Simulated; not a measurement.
# H_i (bond centre, by I) (0) in a 54-atom cell of NaI (Fm-3m)

One charge state (0) of a hydrogen interstitial in NaI (Fm-3m), run in a cell of 54 host atoms with 1 H put in.

Method: plane-wave PAW DFT, PBEsol; relaxation and single points of a defect supercell.

**1. The starting structure**

The cell holds 55 atoms: 27 Na, 27 I and 1 H. Cell: a = 13.582 Å, b = 13.582 Å, c = 13.582 Å, α = 60.0°, β = 60.0°, γ = 60.0°. It derives from NaI (space group Fm-3m). Nearest the centre at fractional (0.417, 0.583, 0.583): H55 at 0.00 Å, I28 at 1.59 Å, Na35 at 1.61 Å, Na51 at 3.58 Å, Na47 at 3.58 Å, Na29 at 3.58 Å, Na33 at 3.58 Å, I16 at 3.58 Å.

Structure file:

```xyz
55
Lattice="0.0000 9.6039 9.6039 9.6039 0.0000 9.6039 9.6039 9.6039 0.0000" Properties=species:S:1:pos:R:3 pbc="T T T"
Na    0.0000    0.0000    0.0000
I     3.2013    3.2013    3.2013
Na    3.2013    3.2013    0.0000
I     6.4026    6.4026    3.2013
Na    6.4026    6.4026    0.0000
I     9.6039    9.6039    3.2013
Na    3.2013    0.0000    3.2013
I     6.4026    3.2013    6.4026
Na    6.4026    3.2013    3.2013
I     9.6039    6.4026    6.4026
Na    9.6039    6.4026    3.2013
I    12.8052    9.6039    6.4026
Na    6.4026    0.0000    6.4026
I     9.6039    3.2013    9.6039
Na    9.6039    3.2013    6.4026
I    12.8052    6.4026    9.6039
Na   12.8052    6.4026    6.4026
I    16.0065    9.6039    9.6039
Na    0.0000    3.2013    3.2013
I     3.2013    6.4026    6.4026
Na    3.2013    6.4026    3.2013
I     6.4026    9.6039    6.4026
Na    6.4026    9.6039    3.2013
I     9.6039   12.8052    6.4026
Na    3.2013    3.2013    6.4026
I     6.4026    6.4026    9.6039
Na    6.4026    6.4026    6.4026
I     9.6039    9.6039    9.6039
Na    9.6039    9.6039    6.4026
I    12.8052   12.8052    9.6039
Na    6.4026    3.2013    9.6039
I     9.6039    6.4026   12.8052
Na    9.6039    6.4026    9.6039
I    12.8052    9.6039   12.8052
Na   12.8052    9.6039    9.6039
I    16.0065   12.8052   12.8052
Na    0.0000    6.4026    6.4026
I     3.2013    9.6039    9.6039
Na    3.2013    9.6039    6.4026
I     6.4026   12.8052    9.6039
Na    6.4026   12.8052    6.4026
I     9.6039   16.0065    9.6039
Na    3.2013    6.4026    9.6039
I     6.4026    9.6039   12.8052
Na    6.4026    9.6039    9.6039
I     9.6039   12.8052   12.8052
Na    9.6039   12.8052    9.6039
I    12.8052   16.0065   12.8052
Na    6.4026    6.4026   12.8052
I     9.6039    9.6039   16.0065
Na    9.6039    9.6039   12.8052
I    12.8052   12.8052   16.0065
Na   12.8052   12.8052   12.8052
I    16.0065   16.0065   16.0065
H    11.1953    9.6039    9.6039
```

Screening for the image-charge correction: ε∞ = 3.48, ε0 = 7.34, from a response run on this crystal (DFPT, PBEsol) at that run's own cell.

The cell's shortest repeat is 13.6 Å.

The total moment is held at 1 μB.

**2. Geometry, PBEsol**

Each atom starts 0.05 Å or so off its site in a random direction: a symmetric start keeps its symmetry, and would miss off-centre moves and Jahn–Teller distortions. Forces are taken at one point at (¼, ¼, ¼). The electron count is odd, so at least one spin is unpaired; this run locks the moment at 1 μB.

q0_M1.relax/input.yaml reads:

```yaml
crystal:
  lattice:
    - [0.0, 3.20130261, 3.20130261]
    - [3.20130261, 0.0, 3.20130261]
    - [3.20130261, 3.20130261, 0.0]
  atoms:
    - { symbol: Na, position: [0.0, 0.0, 0.0] }
    - { symbol: I, position: [0.5, 0.5, 0.5] }
  supercell: [3, 3, 3]
  defects:
    - { interstitial: { symbol: H, position: [0.41715, 0.58285, 0.58285] } }
basis:
  ecutwfc: 420
  xc_grid: 2
hamiltonian:
  xc: pbesol
  pseudopotentials: { kind: paw, paw: { folder: soft_1 }, xc_functional: pbe }
kpoints:
  mp_grid: { grid: [1, 1, 1], shift: [0.25, 0.25, 0.25] }
magnetization:
  spin_polarized: true
  initial_magnetization: 1
  spin_locking: { lock_magnetization: hard }
scf:
  occupations: { method: fixed }
  max_iter: 80
output:
  forces: true
  charged_corrections: { epsilon: 3.48, static_epsilon: 7.34 }
relax:
  f_tol: 0.02
  max_steps: 80
  random_displacement: { amplitude: 0.05, seed: 872 }
checkpoint:
  write: "../q0_M1.relax.run"
  compress: false
  write_wavefunctions: true
  write_every: 100000
```

Command:

```console
dft run input.yaml --threads 4 --pin off --max-ram 15073MiB --backend cpu --events-out ev --progress --plain --runs-dir out
```

Numbers of over 12 decimals in the logs are rounded to 6 here.

Log:

```text
[... repeated set-up lines and file paths are left out, and long positions are rounded to six places ...]
Engine: dft, aarch64-unknown-linux-gnu
Pseudopotentials: kind: paw
Pseudopotential: Na, paw, valence charge 9, recommended cutoff 420 eV (normal), soft_1/Na.paw
Pseudopotential: I, paw, valence charge 17, recommended cutoff 420 eV (normal), soft_1/I.paw
Pseudopotential: H, paw, valence charge 1, recommended cutoff 420 eV (normal), soft_1/H.paw
Functional definition: PBEsol
  exchange = pbesol_x
  correlation = pbesol_c
Crystal: 55 atoms, lattice volume = 1771.634 Å³
Basis set: ecut = 420 eV, 34621 PW (Γ), exchange–correlation on 192×192×192 points (8 copies of the dense FFT grid, shifted against one another)
Bands: 423, of which v1, the nominal top of the filled ones, is band 352 counted from 1 (351 counted from 0)
Symmetry: 1 space group operations
k-points: 1
Non-local potential: Na, projectors of the file, l = 0: 3, l = 1: 2, l = 2: 1
Non-local potential: I, projectors of the file, l = 0: 2, l = 1: 2, l = 2: 2, l = 3: 1
Non-local potential: H, projectors of the file, l = 0: 2, l = 1: 1
PAW form: soft (Blöchl's): semilocal exchange-correlation on the pseudo side does not see the compensation charge
PAW frozen core: Na, regenerated for the run's functional, and the local potential with it (the file was generated under x = pbe(κ = 0.804, μ = 0.219515), c = pbe(β = 0.066725))
PAW frozen core: I, regenerated for the run's functional, and the local potential with it (the file was generated under x = pbe(κ = 0.804, μ = 0.219515), c = pbe(β = 0.066725))
PAW one-centre angular grid: Na, 110 points (default); XC on 64 Gauss nodes
PAW one-centre angular grid: I, 590 points (default); XC on 64 Gauss nodes
PAW one-centre angular grid: H, 110 points (default); XC on 64 Gauss nodes
Initial density: superposition of atomic densities (chi_scale 0.1, normalization cell, long waves kept (reshape's long-wave potential 0.03 eV rms))
Starting moments: Σ|m| = 1 μB on 55 of 55 sites
Initial wavefunctions: pseudopotential atomic-orbital guess
Functional: x = pbesol(κ = 0.804, μ = 0.123457), c = pbesol(β = 0.046)
SCF iter   1: F=—  HF=-240633.839358 eV  |F-HF|=—  |Δ(HF+E_count)|=         —  Δρ=3.14e-2 (↑2.99e-2 ↓3.14e-2)  dr2=6.46e1  dr2_m=5.86e-2  M=1.000 μB ∫|m|=1.013 μB  β_m=0.30  ethr=3.10e-3  ⟨swp⟩=5.0  Hψ=2434  notcnv=0  defer=136
preconditioner: auto → Resta (q_TF=auto, 2.339 Å⁻¹)  ε∞=3.7  [insulator: Δε(μ)=0.382 eV  Ē_g=6.871 eV  n_scr=386 (ndim 8)  ℏωp=11.3 eV  f_vac=0.003  ε∞_Penn≈3.7]
spin=Collinear: Resta preconditioning applied to the charge; magnetization (m = ρ↑ − ρ↓) channel mixes plain (no charge-response kernel on spin).
SCF iter   2: F=—  HF=-240614.906493 eV  |F-HF|=—  |Δ(HF+E_count)|=    1.89e1  Δρ=1.90e-2 (↑1.80e-2 ↓1.90e-2)  dr2=2.72e1  dr2_m=4.55e-2  M=1.000 μB ∫|m|=1.021 μB  β_m=0.54  ethr=3.10e-3  ⟨swp⟩=3.0  Hψ=1335  notcnv=0  defer=136
SCF iter   3: F=—  HF=-240602.654661 eV  |F-HF|=—  |Δ(HF+E_count)|=    1.23e1  Δρ=3.59e-3 (↑3.58e-3 ↓3.59e-3)  dr2=1.19e0  dr2_m=6.59e-3  M=1.000 μB ∫|m|=1.079 μB  β_m=0.77  ethr=3.10e-3  ⟨swp⟩=3.5  Hψ=1516  notcnv=0  defer=137
SCF iter   4: F=—  HF=-240602.287841 eV  |F-HF|=—  |Δ(HF+E_count)|=   3.67e-1  Δρ=9.07e-4 (↑9.07e-4 ↓7.50e-4)  dr2=9.96e-2  dr2_m=9.23e-4  M=1.000 μB ∫|m|=1.063 μB  β_m=0.88  ethr=1.70e-4  ⟨swp⟩=3.0  Hψ=1669  notcnv=0  defer=139
SCF iter   5: F=—  HF=-240602.275601 eV  |F-HF|=—  |Δ(HF+E_count)|=   1.22e-2  Δρ=3.89e-4 (↑3.88e-4 ↓3.89e-4)  dr2=7.86e-3  dr2_m=2.95e-5  M=1.000 μB ∫|m|=1.057 μB  β_m=0.87  ethr=1.42e-5  ⟨swp⟩=4.5  Hψ=1461  notcnv=0  defer=139
SCF iter   6: F=—  HF=-240602.275176 eV  |F-HF|=—  |Δ(HF+E_count)|=   4.25e-4  Δρ=7.69e-5 (↑7.69e-5 ↓7.07e-5)  dr2=4.45e-4  dr2_m=8.92e-6  M=1.000 μB ∫|m|=1.056 μB  β_m=0.93  ethr=1.12e-6  ⟨swp⟩=2.0  Hψ=1647  notcnv=0  defer=139
SCF iter   7: F=—  HF=-240602.275870 eV  |F-HF|=—  |Δ(HF+E_count)|=   6.94e-4  Δρ=2.45e-5 (↑2.32e-5 ↓2.45e-5)  dr2=5.25e-5  dr2_m=3.02e-7  M=1.000 μB ∫|m|=1.055 μB  β_m=0.94  ethr=6.34e-8  ⟨swp⟩=2.0  Hψ=1365  notcnv=0  defer=139
SCF iter   8: F=-240602.275938 eV  HF=-240602.275935 eV  |F-HF|=3.41e-6  |Δ(HF+E_count)|=   6.48e-5  Δρ=5.69e-6 (↑5.69e-6 ↓5.55e-6)  dr2=2.77e-6  dr2_m=8.33e-9  M=1.000 μB ∫|m|=1.055 μB  ethr=1.42e-9  ⟨swp⟩=4.5  Hψ=2428  notcnv=0
SCF 1 converged in 8 iterations: F = -240602.275938 eV  dr2 = 2.77e-6
  greatest PAW one-centre occupation: 0.999 electrons in one spin orbital (limit 2), on the Na atom at site 34 (counted from 0), in its partial waves of l = 0
relax step   1: F+E_penalty+E_count = -240602.27593795 eV  Δ(F+E_penalty+E_count) = +0.000e0 eV  max|allowed force component| = 4.137e0 eV/Å  Δτ_max = 0.0000 Å  (8 SCF iters, dr2 threshold 1.00e-5 eV, accepted)
[... the SCF cycles and remarks between the steps are left out from here to the last step ...]
relax step   2: F+E_penalty+E_count = -240603.21554876 eV  Δ(F+E_penalty+E_count) = -9.396e-1 eV  max|allowed force component| = 1.278e0 eV/Å  Δτ_max = 0.1949 Å  (5 SCF iters, dr2 threshold 1.00e-4 eV, accepted)
relax step   3: F+E_penalty+E_count = -240603.53521872 eV  Δ(F+E_penalty+E_count) = -3.197e-1 eV  max|allowed force component| = 2.298e-1 eV/Å  Δτ_max = 0.1907 Å  (5 SCF iters, dr2 threshold 1.00e-4 eV, accepted)
relax step   4: F+E_penalty+E_count = -240603.57624118 eV  Δ(F+E_penalty+E_count) = -4.102e-2 eV  max|allowed force component| = 2.980e-2 eV/Å  Δτ_max = 0.0949 Å  (6 SCF iters, dr2 threshold 3.30e-6 eV, accepted)
relax step   5: F+E_penalty+E_count = -240603.58142871 eV  Δ(F+E_penalty+E_count) = -5.188e-3 eV  max|allowed force component| = 2.219e-2 eV/Å  Δτ_max = 0.0868 Å  (7 SCF iters, accepted)
relax step   6: F+E_penalty+E_count = -240603.58679613 eV  Δ(F+E_penalty+E_count) = -5.367e-3 eV  max|allowed force component| = 5.527e-2 eV/Å  Δτ_max = 0.1431 Å  (8 SCF iters, accepted)
relax step   7: F+E_penalty+E_count = -240603.60161965 eV  Δ(F+E_penalty+E_count) = -1.482e-2 eV  max|allowed force component| = 8.896e-2 eV/Å  Δτ_max = 0.2000 Å  (7 SCF iters, dr2 threshold 1.69e-6 eV, accepted)
relax step   8: F+E_penalty+E_count = -240603.62711410 eV  Δ(F+E_penalty+E_count) = -2.549e-2 eV  max|allowed force component| = 9.598e-2 eV/Å  Δτ_max = 0.1938 Å  (5 SCF iters, dr2 threshold 7.91e-6 eV, accepted)
relax step   9: F+E_penalty+E_count = -240603.65690310 eV  Δ(F+E_penalty+E_count) = -2.979e-2 eV  max|allowed force component| = 1.059e-1 eV/Å  Δτ_max = 0.1966 Å  (5 SCF iters, dr2 threshold 9.21e-6 eV, accepted)
relax step  10: F+E_penalty+E_count = -240603.69186867 eV  Δ(F+E_penalty+E_count) = -3.497e-2 eV  max|allowed force component| = 1.031e-1 eV/Å  Δτ_max = 0.1955 Å  (5 SCF iters, dr2 threshold 1.12e-5 eV, accepted)
relax step  11: F+E_penalty+E_count = -240603.72968318 eV  Δ(F+E_penalty+E_count) = -3.781e-2 eV  max|allowed force component| = 7.551e-2 eV/Å  Δτ_max = 0.1996 Å  (6 SCF iters, dr2 threshold 1.01e-5 eV, accepted)
relax step  12: F+E_penalty+E_count = -240603.75993216 eV  Δ(F+E_penalty+E_count) = -3.025e-2 eV  max|allowed force component| = 8.352e-2 eV/Å  Δτ_max = 0.1959 Å  (6 SCF iters, dr2 threshold 3.06e-6 eV, accepted)
relax step  13: F+E_penalty+E_count = -240603.78538698 eV  Δ(F+E_penalty+E_count) = -2.545e-2 eV  max|allowed force component| = 9.299e-2 eV/Å  Δτ_max = 0.1958 Å  (6 SCF iters, dr2 threshold 3.74e-6 eV, accepted)
relax step  14: F+E_penalty+E_count = -240603.80543805 eV  Δ(F+E_penalty+E_count) = -2.005e-2 eV  max|allowed force component| = 6.987e-2 eV/Å  Δτ_max = 0.1957 Å  (6 SCF iters, dr2 threshold 8.65e-6 eV, accepted)
relax step  15: F+E_penalty+E_count = -240603.82040907 eV  Δ(F+E_penalty+E_count) = -1.497e-2 eV  max|allowed force component| = 6.602e-2 eV/Å  Δτ_max = 0.1991 Å  (6 SCF iters, dr2 threshold 2.76e-6 eV, accepted)
relax step  16: F+E_penalty+E_count = -240603.83129137 eV  Δ(F+E_penalty+E_count) = -1.088e-2 eV  max|allowed force component| = 3.019e-2 eV/Å  Δτ_max = 0.2000 Å  (6 SCF iters, dr2 threshold 2.46e-6 eV, accepted)
relax step  17: F+E_penalty+E_count = -240603.83526528 eV  Δ(F+E_penalty+E_count) = -3.974e-3 eV  max|allowed force component| = 1.333e-2 eV/Å  Δτ_max = 0.1954 Å  (8 SCF iters, accepted)
SCF iter   1: F=—  HF=-240603.816698 eV  |F-HF|=—  |Δ(HF+E_count)|=         —  Δρ=7.34e-4 (↑7.34e-4 ↓5.80e-4)  dr2=3.85e-3  dr2_m=6.14e-3  M=1.000 μB ∫|m|=1.077 μB  β_m=0.30  ethr=7.52e-6  ⟨swp⟩=6.5  Hψ=1620  notcnv=0  defer=139
SCF iter   2: F=—  HF=-240603.825498 eV  |F-HF|=—  |Δ(HF+E_count)|=   8.80e-3  Δρ=5.42e-4 (↑5.42e-4 ↓4.14e-4)  dr2=1.77e-3  dr2_m=3.28e-3  M=1.000 μB ∫|m|=1.076 μB  β_m=0.65  ethr=5.48e-7  ⟨swp⟩=2.5  Hψ=1106  notcnv=0  defer=139
SCF iter   3: F=—  HF=-240603.837079 eV  |F-HF|=—  |Δ(HF+E_count)|=   1.16e-2  Δρ=4.93e-5 (↑4.93e-5 ↓3.15e-5)  dr2=3.61e-5  dr2_m=2.25e-5  M=1.000 μB ∫|m|=1.076 μB  β_m=0.70  ethr=2.52e-7  ⟨swp⟩=4.0  Hψ=1749  notcnv=0  defer=139
SCF iter   4: F=—  HF=-240603.835756 eV  |F-HF|=—  |Δ(HF+E_count)|=   1.32e-3  Δρ=1.28e-5 (↑1.28e-5 ↓8.81e-6)  dr2=4.43e-6  dr2_m=1.17e-6  M=1.000 μB ∫|m|=1.076 μB  β_m=0.79  ethr=5.14e-9  ⟨swp⟩=3.0  Hψ=1449  notcnv=0  defer=139
SCF iter   5: F=—  HF=-240603.835759 eV  |F-HF|=—  |Δ(HF+E_count)|=   3.35e-6  Δρ=2.63e-6 (↑2.63e-6 ↓1.99e-6)  dr2=3.48e-7  dr2_m=4.04e-8  M=1.000 μB ∫|m|=1.076 μB  β_m=0.82  ethr=6.30e-10  ⟨swp⟩=3.0  Hψ=1448  notcnv=0  defer=139
iter 6 did not close the SCF: its close was put off for a magnetic moment that had not settled (scf_convergence_deferred on its scf_iter line)
SCF iter   6: F=-240603.835759 eV  HF=-240603.835759 eV  |F-HF|=6.05e-9  |Δ(HF+E_count)|=   1.28e-7  Δρ=6.85e-7 (↑6.85e-7 ↓6.85e-7)  dr2=3.78e-8  dr2_m=2.59e-9  M=1.000 μB ∫|m|=1.076 μB  β_m=0.91  ethr=1.42e-11  ⟨swp⟩=5.0  Hψ=2425  notcnv=0
SCF iter   7: F=-240603.835759 eV  HF=-240603.835759 eV  |F-HF|=1.25e-9  |Δ(HF+E_count)|=   1.48e-8  Δρ=1.86e-7 (↑1.81e-7 ↓1.86e-7)  dr2=3.68e-9  dr2_m=9.71e-11  M=1.000 μB ∫|m|=1.076 μB  ethr=5.38e-12  ⟨swp⟩=1.5  Hψ=2208  notcnv=0
SCF 18 converged in 7 iterations: F = -240603.835759 eV  dr2 = 3.68e-9
relax step  18: F+E_penalty+E_count = -240603.83575917 eV  Δ(F+E_penalty+E_count) = -4.939e-4 eV  max|allowed force component| = 5.131e-3 eV/Å  Δτ_max = 0.0741 Å  (7 SCF iters, accepted)
NSCF: frozen V_eff on 1 k-points
the band table was solved once a step of the walk had ended and its energy, with any forces and stress, was formed, with the checks that follow a solve (3776 applications of the Hamiltonian). They found nothing against the state; [...]
SCF converged after 7 iterations
Stability checked in part: among states of this total moment the steps that led to this state did not find it unstable. No probe was made; neither looks for a lower state of another moment (fixed_total_moment; see scf.lower_state_search)
Magnetization: 1.0000 μB (352.0000 up, 351.0000 down)
Absolute magnetization: 1.0678 μB (∫|ρ↑−ρ↓|, with the PAW one-centre terms)
Spin contamination: 0.0032 ħ² per cell (⟨S²⟩ above its minimum at these occupations)
Per-site moments (μB) at R_I (Å): [(-2.338588692376483e-6, 1.319702), (-0.000101684, 1.320599), (6.1268884217433095e-6, 1.320599), [... 52 left out ...]
Free energy (F): -240603.835759 eV
Harris-Foulkes:  -240603.835759 eV  (|F-HF|=1.25e-9)
Internal energy: -240603.835759 eV  (E = F + TS)
E sigma→0 (E₀):  -240603.835759 eV
Fermi energy:    4.173952 (↑ 4.173952, ↓ 3.265959) eV
--- Per-component energies (eV) ---
  E_band       = -16374.984039
  E_kinetic    = 7389.177838
  E_local      = -98317.659718  (includes V_loc(G=0)·N_el)
  E_nonlocal   = 10734.705856
  E_hartree    = 39844.653114
  E_xc         = -3889.289182
  E_vxc        = -4282.364900  (∫ρ·V_xc dr)
  E_paw        = -134695.809385  (= ΣΔE_a)
  E_vpaw       = -11588.085454  (= ΣTr[D̂ρ^β])
  E_aug_tail   = -0.066428  (compensation charges beyond the density's cutoff)
  E_ewald      = -61682.152255
  E_core_change = 12.604401  (= ΣΔE_core)
  E_smearing   = -0.000000  (= −TS)
  E_closure    = -0.000000  (closes the sum)
  Σ components = -240603.835759   (vs F -240603.835759, Δ=0.00e0)
--- Forces (eV/Å), atoms counted from 1 ---
  atom   1  Na    -0.00057637     0.00023175    -0.00147248
  atom   2  I     -0.00031402    -0.00114312    -0.00043050
  [... 9 atoms left out ...]
  atom  12  I     -0.00163384     0.00037908    -0.00129380
  [... 15 atoms left out ...]
  atom  28  I     -0.00309693     0.00109454    -0.00498366
  atom  29  Na    -0.00137033    -0.00184369     0.00094578
  atom  30  I      0.00444747     0.00513033     0.00219807
  [... 2 atoms left out ...]
  atom  33  Na     0.00219898     0.00101843    -0.00032608
  atom  34  I      0.00059956     0.00057548     0.00149673
  atom  35  Na     0.00303560    -0.00248239     0.00170816
  [... 11 atoms left out ...]
  atom  47  Na    -0.00179784    -0.00057789     0.00192865
  [... 3 atoms left out ...]
  atom  51  Na     0.00089659     0.00093452    -0.00181636
  [... 3 atoms left out ...]
  atom  55  H      0.00057935    -0.00001076     0.00173791
  max |Σ_I F_I| component: 3.41e-5 eV/Å
--- Band table (eV) ---
  k-point 0 ↑: bands = ["-46.8919", "-46.8893", "-46.8882", "-46.8879", [... 415 left out ...] "11.1992", "11.2257", "11.2261", "11.2262"]
  k-point 0 ↓: bands = ["-46.8922", "-46.8895", "-46.8884", "-46.8880", [... 415 left out ...] "11.2061", "11.2285", "11.2289", "11.2346"]
--- Relaxed structure (18 steps of the walk, 18 accepted, 0 SCFs on fresh bases) ---
  F+E_penalty+E_count = -240603.83575917 eV   max|allowed force component| = 5.131e-3 eV/Å
  atoms:
    - { symbol: Na, position: [0.000895, 0.004498, -0.005640] }
    - { symbol: I, position: [0.167434, 0.171062, 0.162382] }
    [... 9 atoms left out ...]
    - { symbol: I, position: [0.159522, 0.506236, 0.832568] }
    [... 15 atoms left out ...]
    - { symbol: I, position: [0.502604, 0.506410, 0.489556] }
    - { symbol: Na, position: [0.335355, 0.338976, 0.665479] }
    - { symbol: I, position: [0.502246, 0.505855, 0.832006] }
    [... 2 atoms left out ...]
    - { symbol: Na, position: [0.332190, 0.671769, 0.328317] }
    - { symbol: I, position: [0.499478, 0.836256, 0.497223] }
    - { symbol: Na, position: [0.335436, 0.664289, 0.665223] }
    [... 11 atoms left out ...]
    - { symbol: Na, position: [0.660849, 0.338889, 0.665334] }
    [... 3 atoms left out ...]
    - { symbol: Na, position: [0.668372, 0.672045, 0.328165] }
    [... 3 atoms left out ...]
    - { symbol: H, position: [0.415159, 0.418260, 0.745500] }
```

Run time: 20 min. Hardware: 4 threads of Arm Neoverse V1, shared host; peak memory 7.2 GiB; 80 min of CPU time.

Relaxation path:

| step | energy less that of the first step (eV) | largest force component (eV/Å) |
| --- | --- | --- |
| 1 | 0.0000 | 4.1367 |
| 2 | -0.9396 | 1.2782 |
| 3 | -1.2593 | 0.2298 |
| 4 | -1.3003 | 0.0298 |
| 5 | -1.3055 | 0.0222 |
| 6 | -1.3109 | 0.0553 |
| 7 | -1.3257 | 0.0890 |
| 8 | -1.3512 | 0.0960 |
| 9 | -1.3810 | 0.1059 |
| 10 | -1.4159 | 0.1031 |
| 11 | -1.4537 | 0.0755 |
| 12 | -1.4840 | 0.0835 |
| 13 | -1.5094 | 0.0930 |
| 14 | -1.5295 | 0.0699 |
| 15 | -1.5445 | 0.0660 |
| 16 | -1.5554 | 0.0302 |
| 17 | -1.5593 | 0.0133 |
| 18 | -1.5598 | 0.0051 |

The atoms that moved most (Å, from the sites as typed, ahead of the random displacement, the mean shift of all atoms taken out):

```csv
atom,dx,dy,dz,length
H55,-0.021,1.546,-1.606,2.229
I28,-0.041,-0.072,0.081,0.116
Na25,-0.038,-0.067,0.068,0.103
I12,0.050,-0.073,-0.015,0.089
I30,0.041,0.012,0.072,0.083
Na29,0.040,0.011,0.068,0.079
Na47,0.038,-0.065,-0.008,0.076
Na51,-0.001,-0.030,0.062,0.069
```

The largest force component ends at 0.0051 eV/Å, within the tolerance of 0.02 eV/Å. The energy fell by 1.56 eV, counted from the randomly displaced start.

Neighbours of H55 at the end:

| atom | distance (Å) |
| --- | --- |
| Na29 | 2.652 |
| Na25 | 2.719 |
| Na47 | 2.725 |
| Na35 | 2.729 |
| I24 | 2.830 |
| I12 | 2.835 |
| I28 | 2.839 |
| I30 | 2.896 |

(Part 1 of 2 ends here.)

[Logs are printed without paths, hosts, clocks, repeated set-up lines and the standing remarks that a program may print on its own settings, such as how far it seeks lower states.]

[Hosts, paths, dates, database ids (printed as entryN), source tags and the programs' standing remarks are cut or masked in the printed files.]

[A defect's name tells the site on which it was built; relaxed atoms can leave that site.]

[For some hosts the program warned that the k-mesh of the response run may be too coarse for force constants and the static dielectric constant; such warnings are not shown here.]
